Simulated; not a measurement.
## Bands by layer and vacuum level of monolayer H-MoS2, strain +1 %

Wanted: the bands by layer, the work function or ionisation potential, and valence spectra of monolayer H-MoS2, strain +1 %.

Calculated with an electronic-structure code; DFT, PBEsol, plane-wave PAW, scalar-relativistic; PAW set soft_1.

The database entry behind the starting cell differs from later determinations by our own check (about 0.3 % long), so it need not match the best structure at ambient conditions.

### 1. Starting point

Symmetry: P6_3/mmc, No. 194, hexagonal system. The conventional cell has a = 3.169 Å, b = 3.169 Å, c = 12.324 Å, α = 90.00°, β = 90.00°, γ = 120.00°. Nearest to Mo lie 6 S at 2.41 Å. S has 3 Mo at 2.41 Å nearest. Farther neighbours and most contacts between anions are not listed.

### 2. The crystal that the slab is cut from

The crystal itself, as given and without relaxation, is the reference for what the surface changes.

Input file input.yaml:

```yaml
crystal:
  lattice:
    - [3.169, 0.0, 0.0]
    - [-1.5845, 2.7444345046, 0.0]
    - [0.0, 0.0, 12.324]
  atoms:
    - { symbol: Mo, position: [0.6666666667, 0.3333333333, 0.75] }
    - { symbol: Mo, position: [0.3333333333, 0.6666666667, 0.25] }
    - { symbol: S, position: [0.6666666667, 0.3333333333, 0.377] }
    - { symbol: S, position: [0.3333333333, 0.6666666667, 0.877] }
    - { symbol: S, position: [0.6666666667, 0.3333333333, 0.123] }
    - { symbol: S, position: [0.3333333333, 0.6666666667, 0.623] }
kpoints:
  mp_grid: { grid: [12, 12, 4] }
scf:
  occupations: { method: fermi_dirac, width: 0.02 }
  n_extra_bands: 12
hamiltonian:
  xc: pbesol
  pseudopotentials: { kind: paw, paw: { folder: soft_1 }, xc_functional: pbe }
output:
  forces: true
  stress: true
  dos:
    projected: true
    de: 0.05
    e_range: [-30, 12]
    nscf_kmesh: { grid: [18, 18, 4] }
```

Started as:

```sh
dft run input.yaml --threads 4 --pin off --max-ram 11264MiB --backend cpu --events-out ev --progress --plain --runs-dir out
```

Numbers of over 12 decimals in the logs are rounded to 6 here.

Log:

```text
scf.n_extra_bands = 12 over 26 filled bands (N_el = 52.0): the run solves 38 bands
Engine: dft, x86_64-unknown-linux-gnu
Pseudopotentials: kind: paw
Pseudopotential: Mo, paw, valence charge 14, recommended cutoff 420 eV (normal), soft_1/Mo.paw
Pseudopotential: S, paw, valence charge 6, recommended cutoff 420 eV (normal), soft_1/S.paw
Functional definition: PBEsol
  exchange = pbesol_x
  correlation = pbesol_c
Crystal: 6 atoms, lattice volume = 107.183 Å³
Basis set: ecut = 420 eV, 2081 PW (Γ), exchange–correlation on 48×48×180 points (8 copies of the dense FFT grid, shifted against one another)
Bands: 38, of which v1, the nominal top of the filled ones, is band 26 counted from 1 (25 counted from 0)
Symmetry: 24 space group operations
Space group: P63/mmc (ITA 194), of the structure as read, at distance tolerance 4.8e-5 Å
k-points: 57 of 576
Non-local potential: Mo, projectors of the file, l = 0: 3, l = 1: 2, l = 2: 2, l = 3: 1
Non-local potential: S, projectors of the file, l = 0: 2, l = 1: 2, l = 2: 1
PAW form: soft (Blöchl's): semilocal exchange-correlation on the pseudo side does not see the compensation charge
PAW frozen core: Mo, regenerated for the run's functional, and the local potential with it (the file was generated under x = pbe(κ = 0.804, μ = 0.219515), c = pbe(β = 0.066725))
PAW frozen core: S, regenerated for the run's functional, and the local potential with it (the file was generated under x = pbe(κ = 0.804, μ = 0.219515), c = pbe(β = 0.066725))
PAW one-centre angular grid: Mo, 590 points (default); XC on 64 Gauss nodes
PAW one-centre angular grid: S, 110 points (default); XC on 64 Gauss nodes
Initial density: superposition of atomic densities (chi_scale 0.1, normalization cell, long waves kept (reshape's long-wave potential 0.07 eV rms))
Initial wavefunctions: pseudopotential atomic-orbital guess
Functional: x = pbesol(κ = 0.804, μ = 0.123457), c = pbesol(β = 0.046)
SCF iter   1: F=—  HF=-13342.005492 eV  |F-HF|=—  |Δ(HF+E_count)|=         —  Δρ=6.06e-2  dr2=4.92e0  ethr=3.10e-3  ⟨swp⟩=8.1  Hψ=11331  notcnv=0  defer=14
preconditioner: auto → Resta (q_TF=auto, 2.418 Å⁻¹)  ε∞=5.6  [insulator: Δε(μ)=0.726 eV  Ē_g=10.075 eV  σ=0.020 eV  W_gap=1.00  n_scr=26 (ndim 8)  ℏωp=21.5 eV  f_vac=0.001  D(μ)=0.00/eV (n_scr^D=0)  ε∞_Penn≈5.6]
SCF iter   2: F=—  HF=-13340.758368 eV  |F-HF|=—  |Δ(HF+E_count)|=    1.25e0  Δρ=3.21e-2  dr2=1.27e0  ethr=3.10e-3  ⟨swp⟩=2.6  Hψ=3861  notcnv=0  defer=226
SCF iter   3: F=—  HF=-13340.379355 eV  |F-HF|=—  |Δ(HF+E_count)|=   3.79e-1  Δρ=5.14e-3  dr2=2.30e-2  ethr=2.44e-3  ⟨swp⟩=2.5  Hψ=3355  notcnv=0  defer=226
SCF iter   4: F=—  HF=-13340.378438 eV  |F-HF|=—  |Δ(HF+E_count)|=   9.17e-4  Δρ=1.23e-3  dr2=2.47e-3  ethr=4.43e-5  ⟨swp⟩=2.4  Hψ=3990  notcnv=0  defer=228
SCF iter   5: F=—  HF=-13340.378520 eV  |F-HF|=—  |Δ(HF+E_count)|=   8.18e-5  Δρ=4.81e-4  dr2=2.99e-4  ethr=4.76e-6  ⟨swp⟩=2.3  Hψ=3734  notcnv=0  defer=228
SCF iter   6: F=—  HF=-13340.378533 eV  |F-HF|=—  |Δ(HF+E_count)|=   1.32e-5  Δρ=9.86e-5  dr2=1.28e-5  ethr=5.75e-7  ⟨swp⟩=2.0  Hψ=2760  notcnv=0  defer=228
SCF iter   7: F=—  HF=-13340.378543 eV  |F-HF|=—  |Δ(HF+E_count)|=   1.01e-5  Δρ=1.56e-5  dr2=2.53e-7  ethr=2.45e-8  ⟨swp⟩=2.7  Hψ=3994  notcnv=0  defer=228
SCF iter   8: F=-13340.378544 eV  HF=-13340.378544 eV  |F-HF|=7.97e-9  |Δ(HF+E_count)|=   7.19e-7  Δρ=2.23e-6  dr2=4.61e-9  ethr=1.92e-10  ⟨swp⟩=14.4  Hψ=11576  notcnv=0
SCF 1 converged in 8 iterations: F = -13340.378544 eV  dr2 = 4.61e-9
  greatest PAW one-centre occupation: 0.999 electrons in one spin orbital (limit 2), on the Mo atom at site 1 (counted from 0), in its partial waves of l = 0
NSCF: frozen V_eff on 111 k-points
SCF converged after 8 iterations
Free energy (F): -13340.378544 eV
Harris-Foulkes:  -13340.378544 eV  (|F-HF|=7.97e-9)
Internal energy: -13340.378544 eV  (E = F + TS)
E sigma→0 (E₀):  -13340.378544 eV
Fermi energy:    11.213710 eV
--- Per-component energies (eV) ---
  E_band       = -316.321333
  E_kinetic    = 1266.324322
  E_local      = -3916.662417  (includes V_loc(G=0)·N_el)
  E_nonlocal   = 438.076965
  E_hartree    = 1512.363940
  E_xc         = -702.910118
  E_vxc        = -769.411617  (∫ρ·V_xc dr)
  E_paw        = -8677.021272  (= ΣΔE_a)
  E_vpaw       = -359.376177  (= ΣTr[D̂ρ^β])
  E_aug_tail   = 0.000084  (compensation charges beyond the density's cutoff)
  E_ewald      = -3261.216446
  E_core_change = 0.666397  (= ΣΔE_core)
  E_smearing   = -0.000000  (= −TS)
  E_closure    = -0.000000  (closes the sum)
  Σ components = -13340.378544   (vs F -13340.378544, Δ=0.00e0)
--- Forces (eV/Å), atoms counted from 1 ---
  atom   1  Mo     0.00000000     0.00000000     0.00000000
  atom   2  Mo    -0.00000000    -0.00000000     0.00000000
  atom   3  S      0.00000000    -0.00000000    -0.31168432
  atom   4  S     -0.00000000     0.00000000    -0.31168432
  atom   5  S     -0.00000000    -0.00000000     0.31168432
  atom   6  S     -0.00000000     0.00000000     0.31168432
  max |Σ_I F_I| component: 5.55e-17 eV/Å
--- Stress (GPa, compression-positive) ---
       -3.260897       0.000000       0.000000
        0.000000      -3.260897      -0.000000
       -0.000000      -0.000000      -2.341883
  P = ⅓ Tr σ = -2.9546 GPa (-29.546 kbar)
--- Band table (eV; the first three rows and the last of 57) ---
  k-point 0: bands = [... 22 lower, 8.6744, 9.6238, 9.6375, 10.8099, 12.9021, 12.9021, 12.9297, 12.9297, ... 8 higher]
  k-point 1: bands = [... 22 lower, 8.6676, 8.9518, 10.1721, 10.7457, 12.9028, 12.9028, 12.9199, 12.9199, ... 8 higher]
  k-point 2: bands = [... 22 lower, 8.6511, 8.6511, 10.5412, 10.5412, 12.9076, 12.9076, 12.9076, 12.9076, ... 8 higher]
  k-point 56: bands = [... 22 lower, 7.9447, 7.9447, 10.0946, 10.0946, 11.8441, 11.8441, 13.0624, 13.0624, ... 8 higher]
```

Run time: 21 s. Hardware: 4 threads of Intel Xeon at 2.50GHz (Skylake/Cascade Lake), shared host; peak memory 0.53 GiB; 65 s of CPU time.

Reading the cycles: dr2 is the Hartree energy of the density residual (eV), the measure of convergence; HF is the Harris–Foulkes estimate of the energy, which meets the free energy F at convergence.

This step gave:

```
free energy                                    : -13340.3785 eV
Fermi energy                                   : 11.21 eV
symmetry operations                            : 24
pressure                                       : -2.955 GPa
gap on the k-mesh                              : 0.8421 eV
zero of energy                                 : valence-band maximum
share of occupied states in no projected shell : 0.0109 of the occupied states in the window
```

The DOS has structure finer than the step of the table below, so its rows give means over 1 eV, whole bins alone (the curve runs from -16.4 to 6.58 eV). Peaks (eV: height): total -12.7: 11.3, -3.8: 9.75, 1.6: 10.2, 2.1: 10.8; S 3p -6.0: 5.03, -4.5: 4.27, -3.8: 5.65, -2.6: 5.87; Mo 4d -3.8: 3.72, -1.4: 4.49, 1.6: 7.29, 2.1: 5.98; S 3s -12.7: 9.03; Mo 5p* -2.6: 0.194, 2.1: 0.434.

* holds the states left over by the projection beside any projected weight of its own. The DOS by E, zero at the valence-band maximum; means over each step; values in states/eV/cell:

```
E (eV)   total     S 3p    Mo 4d     S 3s   Mo 5p*    Mo 5s
   -15   0.317  0.00609  0.00190    0.172   9.3e-4    0.136
   -14    1.40   0.0554   0.0411    0.930   0.0138    0.354
   -13    6.24    0.164    0.818     5.01   0.0572    0.178
   -12  0.0515   2.9e-4   0.0106   0.0405   4.1e-5   4.8e-6
   -11       0        0        0        0        0        0
   -10       0        0        0        0        0        0
    -9       0        0        0        0        0        0
    -8       0        0        0        0        0        0
    -7   0.261    0.170   0.0610  0.00959  0.00333   0.0170
    -6    5.02     3.14     1.53    0.108   0.0740    0.173
    -5    3.67     2.32    0.997    0.201   0.0645   0.0881
    -4    5.88     3.51     1.92    0.239    0.104   0.0998
    -3    4.73     2.84     1.67    0.107   0.0981   0.0186
    -2    4.90     3.44     1.21    0.105    0.115   0.0244
    -1    3.42     1.18     2.08   0.0544   0.0731   0.0287
     0   0.126   0.0495   0.0672  0.00661  0.00162   6.4e-4
     1    2.01    0.583     1.29   0.0379   0.0694   0.0245
     2    7.85     2.66     4.66    0.159    0.287   0.0847
     3    3.92     1.66     1.90    0.143    0.215  0.00759
     4    2.21    0.940     1.02    0.144    0.103  0.00336
     5  0.0962  0.00571  0.00340  0.00182   0.0405   0.0448
     6    1.57    0.113   0.0481   0.0712    0.877    0.464
```

The spectra weight each projected shell by its atomic cross section (Dirac–Hartree–Slater) and angular factor, for unpolarised light with the analyser at 54.7° from the beam. Broadening, on top of any smearing of the DOS itself: a Gaussian of 0.2 eV and a Lorentzian of 0.2 eV plus 0 times the binding energy (full widths), Fermi edge at 300 K. Curves are cut 10 eV under the photon energy, above any shell that the free atom's threshold puts out of reach, or at the lower edge of the window: 11.2 eV at 21.2 eV, 16.4 eV at 100 eV, 16.4 eV at 1486.7 eV and 16.4 eV at 5414.7 eV. Dipole terms alone, which is rough above 3 keV; no background, satellites or final-state effects.

Share of each shell in the spectrum's area (%), by photon energy:

```
shell  21.2 eV  100 eV  1486.7 eV  5414.7 eV
Mo 5s      0.0     0.5        1.2        4.0
Mo 4d     72.7     6.8       43.3       23.5
 S 3s      0.0    25.4       34.0       60.3
 S 3p     27.2    67.3       21.3       11.8
```

Cross sections used, in Mb an electron:

```
shell  21.2 eV  100 eV  1486.7 eV  5414.7 eV
Mo 5s    0.022   0.014     2.2e-4     1.8e-5
Mo 4d      5.0   0.021     8.4e-4     1.1e-5
 S 3s        -    0.12     9.8e-4     4.3e-5
 S 3p      1.1    0.13     2.5e-4     3.5e-6
```

### 3. Relaxing the atoms

System of this step: MoS2. The cell holds 3 atoms: 2 S and 1 Mo. Its edges and angles: a = 3.201 Å, b = 3.201 Å, c = 18.130 Å, α = 90.0°, β = 90.0°, γ = 120.0°. It derives from MoS2. How the cell was made: sheets cut from a layered crystal; 1 sheet; biaxial strain (%): 1. Regions: L1, 1 atom (1 S); L2, 1 atom (1 Mo); L3, 1 atom (1 S). Vacuum lies along c.

Levels and vacuum steps follow bond lengths, so the atoms are relaxed first. A dispersion term is on.

Input file input.yaml:

```yaml
crystal:
  lattice:
    - [3.20069, 0.0, 0.0]
    - [-1.600345, 2.7718788501, 0.0]
    - [0.0, 0.0, 18.130296]
  atoms:
    - { symbol: S, position: [0.666666667, 0.333333333, 0.586327769] }
    - { symbol: Mo, position: [0.333333333, 0.666666667, 0.5] }
    - { symbol: S, position: [0.666666667, 0.333333333, 0.413672231] }
kpoints:
  mp_grid: { grid: [6, 6, 1] }
scf:
  occupations: { method: fermi_dirac, width: 0.02 }
  n_extra_bands: 8
hamiltonian:
  xc: pbesol
  pseudopotentials: { kind: paw, paw: { folder: soft_1 }, xc_functional: pbe }
  dispersion: d3bj
output:
  forces: true
  write_potential: true
  volumetric_format: []
relax:
  f_tol: 0.03
  max_steps: 45
```

Log:

```text
[...]
Crystal: 3 atoms, lattice volume = 160.851 Å³
Basis set: ecut = 420 eV, 3217 PW (Γ), exchange–correlation on 48×48×250 points (8 copies of the dense FFT grid, shifted against one another)
Bands: 21, of which v1, the nominal top of the filled ones, is band 13 counted from 1 (12 counted from 0)
Symmetry: 12 space group operations
[...]
k-points: 7 of 36 (time reversal used)
[...]
SCF iter   1: F=—  HF=-6672.374523 eV  |F-HF|=—  |Δ(HF+E_count)|=         —  Δρ=5.15e-2  dr2=6.61e0  ethr=3.10e-3  ⟨swp⟩=11.6  Hψ=1137  notcnv=0
[...]
SCF iter   8: F=-6670.837969 eV  HF=-6670.837970 eV  |F-HF|=4.97e-7  |Δ(HF+E_count)|=   6.18e-6  Δρ=1.26e-5  dr2=5.73e-7  ethr=8.65e-8  ⟨swp⟩=13.4  Hψ=1148  notcnv=0
SCF 1 converged in 8 iterations: F = -6670.837969 eV  dr2 = 5.73e-7
[...]
relax step   1: F+E_penalty+E_count = -6670.83796936 eV  Δ(F+E_penalty+E_count) = +0.000e0 eV  max|allowed force component| = 5.468e-1 eV/Å  Δτ_max = 0.0000 Å  (8 SCF iters, dr2 threshold 2.25e-5 eV, accepted)
[...]
iter 1 solved again at ethr=3.47e-5 eV; its pass at ethr=3.10e-3 eV (dr2=9.02e-3 eV) is discarded
[...]
SCF iter   5: F=-6670.849488 eV  HF=-6670.849488 eV  |F-HF|=5.04e-7  |Δ(HF+E_count)|=   1.31e-5  Δρ=4.47e-5  dr2=1.75e-6  ethr=7.19e-8  ⟨swp⟩=12.4  Hψ=1215  notcnv=0
SCF 2 converged in 5 iterations: F = -6670.849488 eV  dr2 = 1.75e-6
relax step   2: F+E_penalty+E_count = -6670.84948753 eV  Δ(F+E_penalty+E_count) = -1.152e-2 eV  max|allowed force component| = 3.062e-1 eV/Å  Δτ_max = 0.0447 Å  (5 SCF iters, dr2 threshold 1.87e-5 eV, accepted)
SCF iter   1: F=—  HF=-6670.854511 eV  |F-HF|=—  |Δ(HF+E_count)|=         —  Δρ=7.26e-4  dr2=1.12e-3  ethr=4.37e-5  ⟨swp⟩=4.1  Hψ=422  notcnv=0  defer=27
[...]
SCF iter   5: F=-6670.854184 eV  HF=-6670.854184 eV  |F-HF|=8.31e-8  |Δ(HF+E_count)|=   1.92e-6  Δρ=1.72e-5  dr2=2.58e-7  ethr=2.25e-8  ⟨swp⟩=13.4  Hψ=1105  notcnv=0
SCF 3 converged in 5 iterations: F = -6670.854184 eV  dr2 = 2.58e-7
relax step   3: F+E_penalty+E_count = -6670.85418356 eV  Δ(F+E_penalty+E_count) = -4.696e-3 eV  max|allowed force component| = 2.823e-3 eV/Å  Δτ_max = 0.0153 Å  (5 SCF iters, dr2 threshold 5.86e-6 eV, accepted)
[...]
SCF iter   4: F=-6670.854184 eV  HF=-6670.854184 eV  |F-HF|=4.15e-8  |Δ(HF+E_count)|=   2.67e-8  Δρ=4.12e-6  dr2=5.01e-8  ethr=3.85e-10  ⟨swp⟩=9.4  Hψ=922  notcnv=0
SCF 4 converged in 4 iterations: F = -6670.854184 eV  dr2 = 5.01e-8
relax step   4: F+E_penalty+E_count = -6670.85418361 eV  Δ(F+E_penalty+E_count) = -4.576e-8 eV  max|allowed force component| = 2.840e-3 eV/Å  Δτ_max = 0.0000 Å  (4 SCF iters, accepted)
NSCF: frozen V_eff on 7 k-points
the band table was solved once a step of the walk had ended and its energy, with any forces and stress, was formed, with the checks that follow a solve (1351 applications of the Hamiltonian). They found nothing against the state; the energy, forces and stress were not computed again (output.eigenvalues in the input reference)
SCF converged after 4 iterations
Free energy (F): -6670.854184 eV
[...]
Internal energy: -6670.854184 eV  (E = F + TS)
E sigma→0 (E₀):  -6670.854184 eV
Fermi energy:    0.193806 eV
[...]
--- Forces (eV/Å), atoms counted from 1 ---
  atom   1  S     -0.00000000     0.00000000     0.00284023
  atom   2  Mo    -0.00000000     0.00000000    -0.00000000
  atom   3  S     -0.00000000     0.00000000    -0.00284023
  max |Σ_I F_I| component: 1.34e-16 eV/Å
--- Band table (eV; the first three rows and the last of 7) ---
  k-point 0: bands = [... 9 lower, -2.2672, -2.2522, -2.2522, -0.4947, 2.1054, 2.1054, 2.4382, 2.4382, ... 4 higher]
  k-point 1: bands = [... 9 lower, -2.9854, -2.7911, -1.6408, -0.8319, 1.7584, 1.9187, 2.0371, 2.7192, ... 4 higher]
  k-point 2: bands = [... 9 lower, -3.5746, -2.1348, -2.1230, -1.5846, 1.5668, 1.7615, 2.7618, 3.5093, ... 4 higher]
  k-point 6: bands = [... 9 lower, -4.2042, -3.4631, -2.6637, -0.6862, 0.8961, 2.5345, 2.9444, 4.2208, ... 4 higher]
--- Relaxed structure (4 steps of the walk, 4 accepted, 0 SCFs on fresh bases) ---
  F+E_penalty+E_count = -6670.85418361 eV   max|allowed force component| = 2.840e-3 eV/Å
  atoms:
    - { symbol: S, position: [0.666667, 0.333333, 0.584706] }
    - { symbol: Mo, position: [0.333333, 0.666667, 0.5] }
    - { symbol: S, position: [0.666667, 0.333333, 0.415294] }
```

Elapsed: 11 s, on 4 threads; peak memory 0.44 GiB; 18 s of CPU time.

Relaxation path:

```csv
step,energy less that of the first step (eV),largest force component (eV/Å)
1,0.0000,0.5468
2,-0.0115,0.3062
3,-0.0162,0.0028
4,-0.0162,0.0028
```

The run keeps the 12 symmetry operations that it works with, so distortions that break them were not tested.

The atoms that moved most (Å):

```
atom     dx     dy      dz  length
  S3  0.000  0.000   0.029   0.029
  S1  0.000  0.000  -0.029   0.029
```

Final coordinates:

```xyz
3
Lattice="3.2007 0.0000 0.0000 -1.6003 2.7719 0.0000 0.0000 0.0000 18.1303" Properties=species:S:1:pos:R:3
S     1.6003    0.9240   10.6009
Mo    0.0000    1.8479    9.0651
S     1.6003    0.9240    7.5294
```

A gap read on the k-mesh alone can miss the band edges.

Numbers from this step:

```yaml
free_energy: -6670.8542 eV
fermi_energy: 0.1938 eV
symmetry_operations: 12
gap_on_the_k_mesh: 1.391 eV
ionisation_potential_upper_face: 5.880 eV
upper_vacuum_level_less_the_lowest_empty_level_kohn_sham_affinity: 4.489 eV
ionisation_potential_lower_face: 5.880 eV
```

The relaxation ends 5.4 meV an atom lower, with a largest force component of 0.0028 eV/Å.

### 4. Layer-resolved bands, DOS and potential

The main run: bands along the zone's path, the projected DOS and the planar potential.

Input file input.yaml:

```yaml
crystal:
  lattice:
    - [3.2006900003, 0.0, 0.0]
    - [-1.6003450001, 2.7718788499, 0.0]
    - [0.0, 0.0, 18.130296]
  atoms:
    - { symbol: S, position: [0.6666666667, 0.3333333333, 0.5847060166] }
    - { symbol: Mo, position: [0.3333333333, 0.6666666667, 0.5] }
    - { symbol: S, position: [0.6666666667, 0.3333333333, 0.4152939834] }
kpoints:
  mp_grid: { grid: [12, 12, 1] }
scf:
  occupations: { method: fermi_dirac, width: 0.02 }
  n_extra_bands: 8
hamiltonian:
  xc: pbesol
  pseudopotentials: { kind: paw, paw: { folder: soft_1 }, xc_functional: pbe }
output:
  forces: true
  write_potential: true
  volumetric_format: []
  dos:
    projected: true
    de: 0.05
    e_range: [-30, 12]
    method: { smearing: { sigma: 0.12, scheme: gaussian } }
  eigenstates:
    kpoints:
      - [0.33333333, 0.33333333, 0.0]
      - [0.31666667, 0.31666667, 0.0]
      - [0.3, 0.3, 0.0]
      - [0.28333333, 0.28333333, 0.0]
      - [0.26666667, 0.26666667, 0.0]
      - [0.25, 0.25, 0.0]
      # [... 40 more points ...]
      - [0.36666667, 0.26666667, 0.0]
      - [0.35, 0.3, 0.0]
    e_range: [-8.0, 6.0]
    unfold:
      supercell_matrix: [[1, 0, 0], [0, 1, 0], [0, 0, 1]]
      layers:
        axis: 3
        edges: [0.194669, 0.43647, 0.466906, 0.533094, 0.56353, 0.805331]
```

Log:

```text
[...]
Crystal: 3 atoms, lattice volume = 160.851 Å³
Basis set: ecut = 420 eV, 3217 PW (Γ), exchange–correlation on 48×48×250 points (8 copies of the dense FFT grid, shifted against one another)
Bands: 21, of which v1, the nominal top of the filled ones, is band 13 counted from 1 (12 counted from 0)
Symmetry: 12 space group operations
[...]
k-points: 19 of 144 (time reversal used)
[...]
SCF iter   1: F=—  HF=-6671.648612 eV  |F-HF|=—  |Δ(HF+E_count)|=         —  Δρ=5.11e-2  dr2=6.39e0  ethr=3.10e-3  ⟨swp⟩=11.3  Hψ=3197  notcnv=0
[...]
SCF iter   9: F=-6670.141393 eV  HF=-6670.141393 eV  |F-HF|=8.54e-9  |Δ(HF+E_count)|=   1.16e-8  Δρ=2.10e-6  dr2=1.08e-8  ethr=1.12e-10  ⟨swp⟩=10.6  Hψ=2831  notcnv=0
SCF 1 converged in 9 iterations: F = -6670.141393 eV  dr2 = 1.08e-8
[...]
SCF converged after 9 iterations
Free energy (F): -6670.141393 eV
[...]
Internal energy: -6670.141393 eV  (E = F + TS)
E sigma→0 (E₀):  -6670.141393 eV
Fermi energy:    0.195871 eV
[...]
--- Forces (eV/Å), atoms counted from 1 ---
  atom   1  S      0.00000000     0.00000000     0.04690192
  atom   2  Mo    -0.00000000     0.00000000     0.00000000
  atom   3  S      0.00000000     0.00000000    -0.04690192
  max |Σ_I F_I| component: 1.43e-16 eV/Å
--- Band table (eV; the first three rows and the last of 19) ---
  k-point 0: bands = [... 9 lower, -2.2679, -2.2527, -2.2527, -0.4948, 2.1047, 2.1047, 2.4368, 2.4368, ... 4 higher]
  k-point 1: bands = [... 9 lower, -2.8873, -2.4130, -1.7778, -0.5601, 1.9699, 2.1687, 2.2896, 2.3170, ... 4 higher]
  k-point 2: bands = [... 9 lower, -2.9868, -2.7915, -1.6415, -0.8322, 1.7572, 1.9182, 2.0356, 2.7185, ... 4 higher]
  k-point 18: bands = [... 9 lower, -4.2053, -3.4637, -2.6645, -0.6880, 0.8962, 2.5338, 2.9426, 4.2205, ... 4 higher]
```

It took 18 s on 4 threads; peak memory 0.48 GiB.

This step gave:

| Quantity | Value |
| --- | --- |
| free energy | -6670.1414 eV |
| Fermi energy | 0.1959 eV |
| share of occupied states in no projected shell | 0.0112 of the occupied states in the window |
| ionisation potential, upper face | 5.881 eV |
| upper vacuum level less the lowest empty level (Kohn–Sham affinity) | 4.490 eV |
| ionisation potential, lower face | 5.881 eV |

(Part 1 of 2 ends here.)

[Logs are printed without paths, hosts, clocks, repeated set-up lines and the standing remarks that a program may print on its own settings, such as how far it seeks lower states.]

[Hosts, paths, dates, database ids (printed as entryN), source tags and the programs' standing remarks are cut or masked in the printed files.]

[Maps of the electrostatic potential energy from the program leave out the sawtooth potential of an applied field or a dipole correction, so their vacuum need not be flat; work functions include it.]
